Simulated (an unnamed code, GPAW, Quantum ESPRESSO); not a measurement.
# Bands by layer and vacuum level of monolayer Y2CI2

Wanted: the bands by layer, the work function or ionisation potential, and valence spectra of monolayer Y2CI2. Spin–orbit coupling is left out of the bands unless a step names it.

Calculated with the unnamed code, Quantum ESPRESSO 7.5 and GPAW 26.7.0; DFT, LDA, plane-wave PAW, default files, scalar-relativistic, in the first sound run; inputs show where later runs differ.

Most raw output is cut from this account.

### 1. Set-up

It takes space group P-3m1 (No. 164, trigonal). Conventional cell: a = 3.878 Å, b = 3.878 Å, c = 11.069 Å, α = 90.00°, β = 90.00°, γ = 120.00°. I has 3 Y at 3.11 Å nearest. Nearest to Y lie 3 C at 2.59 Å and 3 I at 3.11 Å. C has 6 Y at 2.59 Å nearest. Farther neighbours and most contacts between anions are not listed.

### 2. The crystal that the slab is cut from

The crystal itself, as given and without relaxation, is the reference for what the surface changes.

input.yaml

```yaml
crystal:
  lattice:
    - [3.8781929713, 0.0, 0.0]
    - [-1.9390964857, 3.358613634, 0.0]
    - [0.0, 0.0, 11.06945342]
  atoms:
    - { symbol: I, position: [0.6666666667, 0.3333333333, 0.31300979] }
    - { symbol: I, position: [0.3333333333, 0.6666666667, 0.68699021] }
    - { symbol: "Y", position: [0.6666666667, 0.3333333333, 0.8817167] }
    - { symbol: "Y", position: [0.3333333333, 0.6666666667, 0.1182833] }
    - { symbol: C, position: [0.0, 0.0, 0.0] }
kpoints:
  mp_grid: { grid: [12, 12, 4] }
scf:
  occupations: { method: fermi_dirac, width: 0.02 }
  n_extra_bands: 12
hamiltonian:
  xc: lda
  pseudopotentials: { kind: paw }
output:
  forces: true
  stress: true
  efg: { contact_densities: true }
  dos:
    projected: true
    de: 0.05
    e_range: [-30, 12]
    nscf_kmesh: { grid: [12, 12, 4] }
```

Launch:

```sh
$ dft run input.yaml --threads 8 --pin off --max-ram 14336MiB --backend cpu --events-out ev --progress --plain --runs-dir out
```

It took 11 s on 8 threads of Arm Neoverse N1, shared host; peak memory 0.82 GiB.

This step gave:

```yaml
free_energy: -22450.9090 eV
fermi_energy: 7.746 eV
symmetry_operations: 12
pressure: -4.037 GPa
gap_on_the_k_mesh: 0.4552 eV
zero_of_energy: valence-band maximum
share_of_occupied_states_in_no_projected_shell: 0.0044 of the occupied states in the window
```

Simulated valence spectra by photon energy, shown to 13 eV, since a deeper line would dwarf them at some energies; the 100 % can be that line's tail at the edge; this run's widths, added to any smearing of the DOS itself: Gaussian 0.35 eV, Lorentzian 0.2 eV plus 0.08 an eV of depth. The intensity by binding energy, zero at the valence-band maximum; values in % of the maximum within 13 eV:

```tsv
binding energy (eV)	21.2 eV	150 eV	600 eV	1486.7 eV	5950 eV
-1	2.45	2.90	3.20	2.72	2.36
0	17.5	17.8	15.7	11.7	9.40
1	86.2	86.1	80.6	60.2	48.2
2	46.4	46.4	70.7	69.4	68.1
3	57.3	59.5	92.9	93.0	93.3
4	31.0	32.3	51.7	52.3	52.4
5	4.19	6.22	8.20	7.80	7.52
6	2.12	6.16	5.61	4.61	4.04
7	4.16	20.6	12.3	7.38	4.76
8	8.11	47.9	25.6	14.0	8.00
9	1.49	9.45	7.24	5.55	5.14
10	0.638	6.03	6.77	6.38	7.46
11	0.388	9.42	12.4	12.7	17.1
12	-	32.1	43.1	45.7	67.1
```

Maxima picked by a test of local sharpness, so broad peaks and shoulders can be missing; peaks within 0.45 eV of a curve's cut are left out. Valence peaks, by row:

```tsv
photon energy (eV)	binding energy (eV)	height (% of the maximum within 13 eV)	main shell	its share (%)
21.2	7.675	10.7	Y 4d	65.85
21.2	2.775	61.84	I 5p	68.89
21.2	0.6752	100	C 2p	45.07
150	21.68	135.5	Y 4p	98.56
150	12.38	40.71	I 5s	87.79
150	7.725	59.66	C 2s	82.95
150	2.775	63.58	I 5p	61.43
150	0.6752	100	Y 4d	44.06
600	21.68	261.6	Y 4p	99.38
600	12.38	54.73	I 5s	88.02
600	7.725	31.49	C 2s	61.05
600	2.775	100	I 5p	76.59
600	1.425	92.48	I 5p	61.57
1487	21.68	253	Y 4p	99.52
1487	12.43	58.26	I 5s	91.51
1487	7.725	16.55	C 2s	52.5
1487	2.775	100	I 5p	87.58
1487	1.525	81.93	I 5p	82.58
5950	21.68	176.8	Y 4p	99.31
5950	12.38	86.05	I 5s	96.23
5950	7.775	8.68	C 2s	33.75
5950	2.775	100	I 5p	93.05
5950	1.575	76.47	I 5p	94.67
```

The spectra weight each projected shell by its atomic cross section (Dirac–Hartree–Slater) and angular factor, for linear light with the analyser at 54.7° from the polarisation. Broadening, on top of any smearing of the DOS itself: a Gaussian of 0.35 eV and a Lorentzian of 0.2 eV plus 0.08 times the binding energy (full widths), Fermi edge at 20 K. Curves are cut 10 eV under the photon energy, above any shell that the free atom's threshold puts out of reach, or at the lower edge of the window: 11.2 eV at 21.2 eV, 23.4 eV at 150 eV, 23.4 eV at 600 eV, 23.4 eV at 1486.7 eV and 23.4 eV at 5950 eV. Dipole terms alone, which is rough above 3 keV; no background, satellites or final-state effects.

How the area divides among the shells (%):

```tsv
shell	21.2 eV	150 eV	600 eV	1486.7 eV	5950 eV
I 5s	0.0	9.3	8.3	9.7	18.0
I 5p	43.5	13.5	17.5	21.2	27.1
Y 4p	0.0	47.7	61.5	63.0	52.7
Y 4d	34.1	12.7	9.3	4.2	0.9
C 2s	1.7	9.5	2.4	1.2	0.5
C 2p	20.5	6.7	0.5	0.1	0.0
```

Cross sections used, in Mb an electron:

```tsv
shell	21.2 eV	150 eV	600 eV	1486.7 eV	5950 eV
I 5s	-	0.030	0.0044	9.6e-4	7.1e-5
I 5p	1.9	0.016	0.0033	7.5e-4	3.8e-5
Y 4p	-	0.051	0.011	0.0021	6.8e-5
Y 4d	4.2	0.040	0.0047	4.0e-4	3.3e-6
C 2s	0.58	0.084	0.0035	3.1e-4	5.1e-6
C 2p	2.7	0.024	2.7e-4	9.8e-6	4.0e-8
```

At this lattice the functional leaves a pressure of -4.0 GPa, which narrows the bands against the functional's own equilibrium.

### 3. Relaxing the atoms

System of this step: Y2CI2. The cell holds 5 atoms: 2 I, 2 Y and 1 C. Cell: a = 3.878 Å, b = 3.878 Å, c = 21.930 Å, α = 90.0°, β = 90.0°, γ = 120.0°. It derives from Y2CI2. How the cell was made: sheets cut from a layered crystal; 1 sheet. Regions: L1, 1 atom (1 I); L2, 1 atom (1 Y); L3, 1 atom (1 C); in, 1 atom (1 Y); rest, 1 atom (1 I). Vacuum lies along c.

The cut or typed positions aren't at rest, and spectra shift with geometry, so the relaxation comes first. A dispersion term is on. Its parameters are those fitted for PBE, a rough choice beside LDA, which binds strongly by itself.

input.yaml

```yaml
crystal:
  lattice:
    - [3.878192971, 0.0, 0.0]
    - [-1.939096486, 3.358613634, 0.0]
    - [0.0, 0.0, 21.9296945808]
  atoms:
    - { symbol: I, position: [0.666666667, 0.333333333, 0.657997973] }
    - { symbol: "Y", position: [0.333333333, 0.666666667, 0.559705869] }
    - { symbol: C, position: [0.0, 0.0, 0.5] }
    - { symbol: "Y", position: [0.666666667, 0.333333333, 0.440294131] }
    - { symbol: I, position: [0.333333333, 0.666666667, 0.342002027] }
kpoints:
  mp_grid: { grid: [6, 6, 1] }
scf:
  occupations: { method: fermi_dirac, width: 0.02 }
  n_extra_bands: 8
hamiltonian:
  xc: lda
  pseudopotentials: { kind: paw }
  dispersion: d3bj
output:
  forces: true
  write_potential: true
  volumetric_format: []
relax:
  f_tol: 0.03
  max_steps: 45
  cell: { fix: [c, alpha, beta] }
```

Elapsed: 9.1 s, on 8 threads; peak memory 0.71 GiB.

Relaxation path:

```tsv
step	energy less that of the first step (eV)	largest force component (eV/Å)	pressure (GPa)	volume (Å³)
1	0.0000	0.5114	-2.64	285.64
2	0.0688	2.1097	2.08	265.38
3	-0.1927	0.3907	-0.90	271.99
4	-0.2165	0.1038	0.22	267.14
5	-0.2189	0.0256	0.01	266.27
6	-0.2192	0.0027	0.00	266.94
7*	-0.2162	0.0026	-0.01	266.94
```

Relaxation steps marked * repeat the geometry before them on a plane-wave basis chosen anew for their cell, so energy and pressure can jump there. Relaxation step 2 was tried and not accepted.

The run keeps the 12 symmetry operations that it works with, so distortions that break them were not tested.

```tsv
cell as run	before	after	change
a (Å)	3.878	3.749	-3.3 %
b (Å)	3.878	3.749	-3.3 %
```

The atoms that moved most (Å, along periodic axes as changes of fractional coordinates times the final cell, across vacuum about the mean position):

```tsv
atom	dx	dy	dz	length
I1	0.000	0.000	-0.063	0.063
I5	0.000	0.000	0.063	0.063
Y4	0.000	0.000	0.022	0.022
Y2	0.000	0.000	-0.022	0.022
```

Final coordinates:

```xyz
5
Lattice="3.7491 0.0000 0.0000 -1.8745 3.2468 0.0000 0.0000 0.0000 21.9297" Properties=species:S:1:pos:R:3
I     1.8745    1.0823   14.3668
Y     0.0000    2.1645   12.2524
C     0.0000    0.0000   10.9648
Y     1.8745    1.0823    9.6773
I     0.0000    2.1645    7.5629
```

Numbers from this step:

- free energy: -22452.4142 eV
- energy at zero smearing: -22452.4141 eV
- Fermi energy: 1.850 eV
- pressure: -0.006385 GPa
- gap on the k-mesh: 0.1877 eV
- ionisation potential, upper face: 5.105 eV
- upper vacuum level less the lowest empty level (Kohn–Sham affinity): 4.917 eV
- ionisation potential, lower face: 5.105 eV

The relaxation ends with a largest force component of 0.0026 eV/Å.

(Part 1 of 3 ends here.)

[Logs are printed without paths, hosts, clocks, repeated set-up lines and the standing remarks that a program may print on its own settings, such as how far it seeks lower states.]

[Hosts, paths, dates, database ids (printed as entryN), source tags and the programs' standing remarks are cut or masked in the printed files.]

[Maps of the electrostatic potential energy from the unnamed code leave out the sawtooth potential of an applied field or a dipole correction, so their vacuum need not be flat; work functions include it.]
